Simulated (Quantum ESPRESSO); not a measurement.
# Monolayer CaHBr: surface electronic structure, part 2 of 2

Wanted: the bands by layer, the work function or ionisation potential, and valence spectra of monolayer CaHBr.

Quantum ESPRESSO 7.5; DFT, PBEsol, plane waves, ultrasoft GBRV pseudopotentials, scalar-relativistic (the session's first sound run).

So far. Step 2 (The crystal that the slab is cut from): At this level the gap is 3.57 eV on the k-mesh of the self-consistent run, which can miss the band edges.

### 7. Bands by layer

The bands are solved at chosen points on the fixed potential, and their plane-wave coefficients give each state's share by layer.

Input file bands.in:

```
&control
  calculation = 'bands'
  prefix = 'pes'
  outdir = './tmp'
  pseudo_dir = './pp'
  verbosity = 'high'
/
&system
  ibrav = 0
  nat = 6
  ntyp = 3
  ecutwfc = 40.0
  ecutrho = 200.0
  occupations = 'smearing'
  nbnd = 26
  smearing = 'fd'
  degauss = 0.00147
/
&electrons
  conv_thr = 3.6e-08
  mixing_beta = 0.3
  electron_maxstep = 120
  mixing_mode = 'local-TF'
  diago_full_acc = .true.
/
ATOMIC_SPECIES
Br 79.9040 br_pbesol_v1.4.uspp.F.UPF
Ca 40.0780 ca_pbesol_v1.uspp.F.UPF
H 1.0080 h_pbesol_v1.4.uspp.F.UPF
CELL_PARAMETERS angstrom
 3.732187340 0.000000000 0.000000000
 0.000000000 3.732187340 0.000000000
 0.000000000 0.000000000 20.221260000
ATOMIC_POSITIONS crystal
Br 0.500000000 0.000000000 0.629639580
Ca 0.000000000 0.500000000 0.562987530
H 0.500000000 0.500000000 0.500000000
H 0.000000000 0.000000000 0.500000000
Ca 0.500000000 0.000000000 0.437012470
Br 0.000000000 0.500000000 0.370360420
K_POINTS crystal
48
 0.50000000 0.50000000 0.00000000 1
 0.47500000 0.47500000 0.00000000 1
 0.45000000 0.45000000 0.00000000 1
 0.42500000 0.42500000 0.00000000 1
 0.40000000 0.40000000 0.00000000 1
 0.37500000 0.37500000 0.00000000 1
 ! [... 40 more points ...]
 0.50000000 0.42857143 0.00000000 1
 0.50000000 0.46428571 0.00000000 1
```

Started as:

```sh
> OMP_NUM_THREADS=1 mpirun -n 4 pw.x -nk 4 -in bands.in > bands.out
```

The job ended after 60 s (4 MPI ranks of Arm Neoverse V2, shared host; 4 min of CPU time).

A(k,E), total over k along the path and E. Zero: valence-band maximum.

Values in eV⁻¹, 12 rows by 16 columns, each cell a mean:
```
1.67 1.86 2.47 2.53 2.55 2.71 2.69 2.81 2.98 2.96 2.86 2.80 2.29 1.93 1.88 1.68
0.88 1.44 2.03 2.59 3.13 2.97 2.89 2.82 2.61 2.32 1.94 1.84 2.31 2.23 1.45 0.88
1.08 0.67 0.44 0.47 0.60 1.03 1.18 1.13 1.04 0.90 0.89 0.87 0.56 0.39 0.64 1.08
0.11 0.10 0.10 0.11 0.12 0.16 0.20 0.18 0.14 0.13 0.13 0.12 0.11 0.10 0.10 0.11
0.07 0.07 0.08 0.08 0.10 0.11 0.12 0.11 0.10 0.10 0.09 0.09 0.08 0.08 0.07 0.07
0.10 0.10 0.11 0.13 0.16 0.19 0.21 0.20 0.18 0.16 0.15 0.14 0.13 0.11 0.10 0.10
0.29 0.37 0.63 1.15 1.48 1.59 1.64 1.64 1.64 1.48 1.17 1.02 0.78 0.52 0.35 0.29
2.62 2.30 1.97 1.58 2.50 3.44 3.55 3.45 2.55 2.36 2.69 2.77 2.86 2.23 2.27 2.62
2.75 3.35 3.63 3.50 2.27 1.21 1.04 1.15 2.03 2.02 1.64 1.69 1.89 2.87 3.12 2.74
1.62 1.27 1.05 1.01 0.79 0.47 0.36 0.40 0.65 1.21 1.59 1.60 1.64 1.63 1.53 1.63
0.15 0.14 0.13 0.15 0.31 0.60 0.71 0.66 0.46 0.28 0.27 0.29 0.23 0.17 0.15 0.15
0.06 0.06 0.06 0.06 0.06 0.07 0.07 0.07 0.06 0.06 0.07 0.07 0.06 0.06 0.06 0.06
```
Columns: k along the path (Å⁻¹) from 0 to 2.87; rows upwards: E (eV) from -5.49 to 6.68.

A(k,E), top over k along the path and E. Zero: valence-band maximum.

Ten even steps from '_' (0.02 eV⁻¹) to '@' (2.35 eV⁻¹), each cell a mean:
```
----::--==------------::::::--==++++==------==--::::::::----
....::::::::----========--====--::::--======--::::----::....
______....::--==============------::::........::::::..______
::::::::::......::::::::::::::------::::::::::::::::::::::::
____________________............____________________________
____________________________________________________________
____________________________________________________________
____________________________________________________________
____________________________________________________________
____________________________________________________________
____________________________________________________________
____________________________________________________________
________....::::::::------------------------::......________
......::........::==%%@@@@@@##++++++++++++**++==::::::::....
====--------==##@@##==::::::==++--::::::::::::==**==----====
::----++##%%%%**----::::::::::--++==--::::--------****==--::
@@@@%%##++--....________________..::::....__......--++##%%@@
................__________________..::--------==----::......
______________________________________........______________
____________________________________________________________
____________________________________________________________
____________________________________________________________
```
Columns: k along the path (Å⁻¹) from 0 to 2.87; rows upwards: E (eV) from -5.49 to 6.68.

A(k,E), middle over k along the path and E. Zero: valence-band maximum.

Ten even steps from '_' (0.01 eV⁻¹) to '@' (1.87 eV⁻¹), each cell a mean:
```
::::::==****==--::::--------====++****==----------::::::::::
......::::--==++++====**##**==------==++**##**++====--::....
__....::--==++##******++++++******++====--::--==++==::....__
++++****++++====++++==--::--==++++++++++++++++++==++++**++++
::::....______......::::::::::................________..::::
____________________________________________________________
____________________________________________________________
____________________________________________________________
____________________________________________________________
____________________________________________________________
____________________________________________________________
______________..::::--::::::::::....________________________
......::--++****++++==========++****++======------::::......
@@@@%%##**==::......................::--------====**##%%@@@@
====--::............________________....::::::::----========
....::::::......________________......::------------::......
__......::::..______________________....__________........__
__________..----::..__________....::::::::::::....__________
______________..::----------------::..______________________
______________________......________________________________
____________________________________________________________
____________________________________________________________
```
Columns: k along the path (Å⁻¹) from 0 to 2.87; rows upwards: E (eV) from -5.49 to 6.68.

Peaks of A(k,E) at the labelled points: for each region the eleven nearest the zero at most, each over 6 % of that point's highest, and the highest may be left out; weight and spread sum the levels within three half widths or 0.3 eV, so near peaks share levels. Peaks of the spectral function, the first 40 of 53 rows:

```tsv
point	weight on	E (eV)	A (1/eV)	weight near the peak	rms spread of levels (eV)
M	total	-2.45	6.525	4	0.002
M	total	-1.37	3.908	4	0.232
M	total	-0.93	3.807	4	0.232
M	total	4.61	3.264	2	0
M	total	6.31	3.348	2	0
M	top	-2.45	3.141	1.943	0.002
M	top	-1.37	1.543	0.989	0.14
M	top	4.61	0.81	0.491	0
M	top	6.31	1.322	0.802	0
M	middle	-2.45	0.244	0.115	0.002
M	middle	-0.91	2.928	2.023	0.145
M	middle	4.61	1.643	1.018	0
M	middle	6.31	0.704	0.397	0
Γ	total	-3.71	1.658	1	0
Γ	total	-1.99	1.826	1	0
Γ	total	-0.73	7.166	5	0.1
Γ	total	-0.03	2.316	2	0.245
Γ	total	4.11	1.857	1	0
Γ	total	4.83	2.154	1	0
Γ	total	5.67	5.758	4	0.097
Γ	total	6.45	2.853	2	0.108
Γ	top	-3.71	0.303	0.173	0
Γ	top	-1.99	0.808	0.447	0
Γ	top	-0.73	3.387	2.327	0.09
Γ	top	4.11	0.636	0.346	0
Γ	top	4.83	0.715	0.336	0
Γ	top	5.63	1.636	1.182	0.101
Γ	top	6.53	0.752	0.526	0.108
Γ	middle	-3.71	1.053	0.655	0
Γ	middle	-1.99	0.21	0.106	0
Γ	middle	-0.47	0.699	1.177	0.248
Γ	middle	-0.01	1.404	1.117	0.214
Γ	middle	4.11	0.578	0.308	0
Γ	middle	4.83	0.694	0.319	0
Γ	middle	5.69	2.455	1.591	0.072
Γ	middle	6.59	0.869	0.515	0.083
X	total	-3.17	3.283	2	0
X	total	-1.75	3.444	2	0
X	total	-0.63	4.905	4	0.115
X	total	4.71	3.378	2	0
```

States with weight above 0.08 nearest the zero at M of the zone, within the window kept, -3.7 to 6.7 eV (levels that the program groups as degenerate share a row):

```tsv
E (eV)	weight, total	weight, top	weight, middle
-2.46	2.00	0.97	0.07
-2.46	2.00	0.98	0.05
-1.38	2.00	0.89	0.22
-0.92	2.00	0.10	1.80
4.61	2.00	0.49	1.02
6.31	2.00	0.80	0.40
```

States with weight above 0.08 nearest the zero at Γ of the zone, within the window kept, -3.7 to 6.7 eV (levels that the program groups as degenerate share a row):

```tsv
E (eV)	weight, total	weight, top	weight, middle
-3.71	1.00	0.17	0.66
-2.00	1.00	0.45	0.11
-0.76	2.00	0.98	0.03
-0.74	2.00	0.99	0.03
-0.50	1.00	0.36	0.29
-0.01	1.00	0.09	0.83
4.09	1.00	0.35	0.31
4.81	1.00	0.34	0.32
5.46	1.00	0.42	0.16
5.64	1.00	0.46	0.04
```

States with weight above 0.08 nearest the zero at X of the zone, within the window kept, -3.7 to 6.7 eV (levels that the program groups as degenerate share a row):

```tsv
E (eV)	weight, total	weight, top	weight, middle
-3.17	2.00	0.82	0.36
-1.75	2.00	0.69	0.63
-0.72	2.00	0.98	0.05
-0.49	2.00	0.53	0.94
4.71	2.00	0.58	0.83
5.79	2.00	0.48	1.04
6.22	2.00	0.82	0.35
```

### 8. With spin–orbit coupling: self-consistent run

This step: DFT, PBEsol, plane waves, norm-conserving PseudoDojo pseudopotentials, with spin-orbit coupling (Quantum ESPRESSO 7.5).

Spin–orbit coupling splits and shifts levels of heavy atoms, so the bands are solved again with spinors.

Input file scf.in:

```
&control
  calculation = 'scf'
  prefix = 'pes'
  outdir = './tmp'
  pseudo_dir = './pp'
  tprnfor = .true.
/
&system
  ibrav = 0
  nat = 6
  ntyp = 3
  ecutwfc = 72.0
  ecutrho = 288.0
  occupations = 'smearing'
  nbnd = 52
  smearing = 'fd'
  degauss = 0.00147
  noncolin = .true.
  lspinorb = .true.
/
&electrons
  conv_thr = 3.6e-08
  mixing_beta = 0.3
  electron_maxstep = 120
  mixing_mode = 'local-TF'
/
ATOMIC_SPECIES
Br 79.9040 Br.upf
Ca 40.0780 Ca.upf
H 1.0080 H.upf
CELL_PARAMETERS angstrom
 3.732187340 0.000000000 0.000000000
 0.000000000 3.732187340 0.000000000
 0.000000000 0.000000000 20.221260000
ATOMIC_POSITIONS crystal
Br 0.500000000 0.000000000 0.629639580
Ca 0.000000000 0.500000000 0.562987530
H 0.500000000 0.500000000 0.500000000
H 0.000000000 0.000000000 0.500000000
Ca 0.500000000 0.000000000 0.437012470
Br 0.000000000 0.500000000 0.370360420
K_POINTS automatic
8 8 1 0 0 0
```

Started as:

```sh
> OMP_NUM_THREADS=1 mpirun -n 4 pw.x -nk 4 -in scf.in > scf.out
```

The job ended after 4 min (4 MPI ranks).

Numbers from this step:

```
free energy       : -2997.7128 eV
Fermi energy      : 0.09927 eV
gap on the k-mesh : 4.088 eV
```

### 9. With spin–orbit coupling: planar potential

Input file pp.in:

```
&inputpp
  prefix = 'pes'
  outdir = './tmp'
  filplot = 'v.dat'
  plot_num = 11
/
```

Input file average.in:

```
1
v.dat
1.0
400
3
3.779
```

Started as:

```sh
> OMP_NUM_THREADS=1 pp.x -in pp.in > pp.out
> OMP_NUM_THREADS=1 average.x < average.in > average.out
```

Elapsed: 1.8 s, on 1 MPI rank.

This step gave:

| Item | Value |
| --- | --- |
| ionisation potential, upper face | 6.783 eV |
| upper vacuum level less the lowest empty level (Kohn–Sham affinity) | 2.695 eV |
| ionisation potential, lower face | 6.783 eV |

From the valence-band maximum. Table of planar mean, electrostatic potential by z:

```tsv
z (Å)	planar mean, electrostatic potential (eV)
0.0	6.78
0.5	6.78
1.0	6.78
1.5	6.78
2.0	6.78
2.5	6.78
3.0	6.78
3.5	6.78
4.0	6.78
4.5	6.78
5.0	6.77
5.5	6.70
6.0	6.40
6.5	4.91
7.0	-1.33
7.5	-8.75
8.0	-4.60
8.5	-6.83
9.0	-8.88
9.5	0.134
10.0	0.981
10.5	1.47
11.0	-4.56
11.5	-9.83
12.0	-3.69
12.5	-7.81
13.0	-5.70
13.5	3.07
14.0	6.01
14.5	6.63
15.0	6.75
15.5	6.78
16.0	6.78
16.5	6.78
17.0	6.78
17.5	6.78
18.0	6.78
18.5	6.78
19.0	6.78
19.5	6.78
20.0	6.78
```

### 10. With spin–orbit coupling

The bands are solved at chosen points on the fixed potential.

Changes to bands.in since step 7:

```diff
@@ -11,8 +11,10 @@
   ntyp = 3
-  ecutwfc = 40.0
-  ecutrho = 200.0
+  ecutwfc = 72.0
+  ecutrho = 288.0
   occupations = 'smearing'
-  nbnd = 26
+  nbnd = 52
   smearing = 'fd'
   degauss = 0.00147
+  noncolin = .true.
+  lspinorb = .true.
 /
@@ -26,5 +28,5 @@
 ATOMIC_SPECIES
-Br 79.9040 br_pbesol_v1.4.uspp.F.UPF
-Ca 40.0780 ca_pbesol_v1.uspp.F.UPF
-H 1.0080 h_pbesol_v1.4.uspp.F.UPF
+Br 79.9040 Br.upf
+Ca 40.0780 Ca.upf
+H 1.0080 H.upf
 CELL_PARAMETERS angstrom
@@ -41,3 +43,3 @@
 K_POINTS crystal
-48
+61
  0.50000000 0.50000000 0.00000000 1
@@ -48,4 +50,4 @@
  0.37500000 0.37500000 0.00000000 1
- ! [... 40 more points ...]
- 0.50000000 0.42857143 0.00000000 1
- 0.50000000 0.46428571 0.00000000 1
+ ! [... 53 more points ...]
+ 0.50000000 0.47500000 0.00000000 1
+ 0.50000000 0.50000000 0.00000000 1
```

Started as:

```sh
> OMP_NUM_THREADS=1 mpirun -n 4 pw.x -nk 4 -in bands.in > bands.out
```

Elapsed: 16 min, on 4 MPI ranks.

Numbers from this step:

```yaml
gap_on_the_path: 4.074 eV
least_direct_gap_on_the_path: 4.101 eV
valence_top_on_path: 0.0135 eV
```

The electronic bands at the labelled points (eV, zero at the valence-band maximum; v1 is the highest filled band, c1 the lowest empty one):

```tsv
point	v4	v3	v2	v1
M	-0.92	-0.92	-0.92	-0.92
halfway	-0.40	-0.40	-0.35	-0.35
Γ	-0.42	-0.42	-0.01	-0.01
halfway	-0.29	-0.29	-0.16	-0.16
X	-0.44	-0.44	-0.44	-0.44
halfway	-0.66	-0.66	-0.62	-0.62
M	-0.92	-0.92	-0.92	-0.92
```

### 11. Results

```
ionisation potential          : 6.79 eV
electron affinity (Kohn–Sham) : 2.69 eV
```

The valence top of monolayer CaHBr lies 6.79 eV below the vacuum and the lowest empty level 2.69 eV without spin–orbit coupling (6.78 and 2.70 eV with it). The gap on the path is nearly direct (the least direct gap, at Γ, is within 0.03 eV). The scalar-relativistic gap is 0.53 eV wider than in the crystal as given, the usual direction, since the bands that disperse along the stacking narrow in few sheets; relaxation of the sheet may add to it. At 21.2 eV the valence spectrum has its highest listed peaks within 10.8 eV at 0.6 eV (Br 4p), 1.1 eV (Br 4p) and 1.7 eV (Br 4p). At 1486.7 eV the valence spectrum has its highest listed peaks within 13 eV at 0.7 eV (Br 4p), 1.1 eV (Br 4p) and 1.7 eV (Br 4p), and the deeper Ca 3p line at 19.4 eV is higher still (without the spin–orbit splitting that a measurement shows). The shell named is the one with most of the intensity, cross sections included, not always the one with most states there. In the main run, from 1486.7 eV towards hard X-rays the Br 4s share grows by 26 points, as its cross section falls more slowly with photon energy than those of the shells it gains on. The affinity uses the Kohn–Sham gap, which is too small, so the true affinity is lower and the true ionisation potential usually higher.

[Logs are printed without paths, hosts, clocks, repeated set-up lines and the standing remarks that a program may print on its own settings, such as how far it seeks lower states.]

[Hosts, paths, dates, database ids (printed as entryN), source tags and the programs' standing remarks are cut or masked in the printed files.]

[Maps of the electrostatic potential energy from the unnamed code leave out the sawtooth potential of an applied field or a dipole correction, so their vacuum need not be flat; work functions include it.]
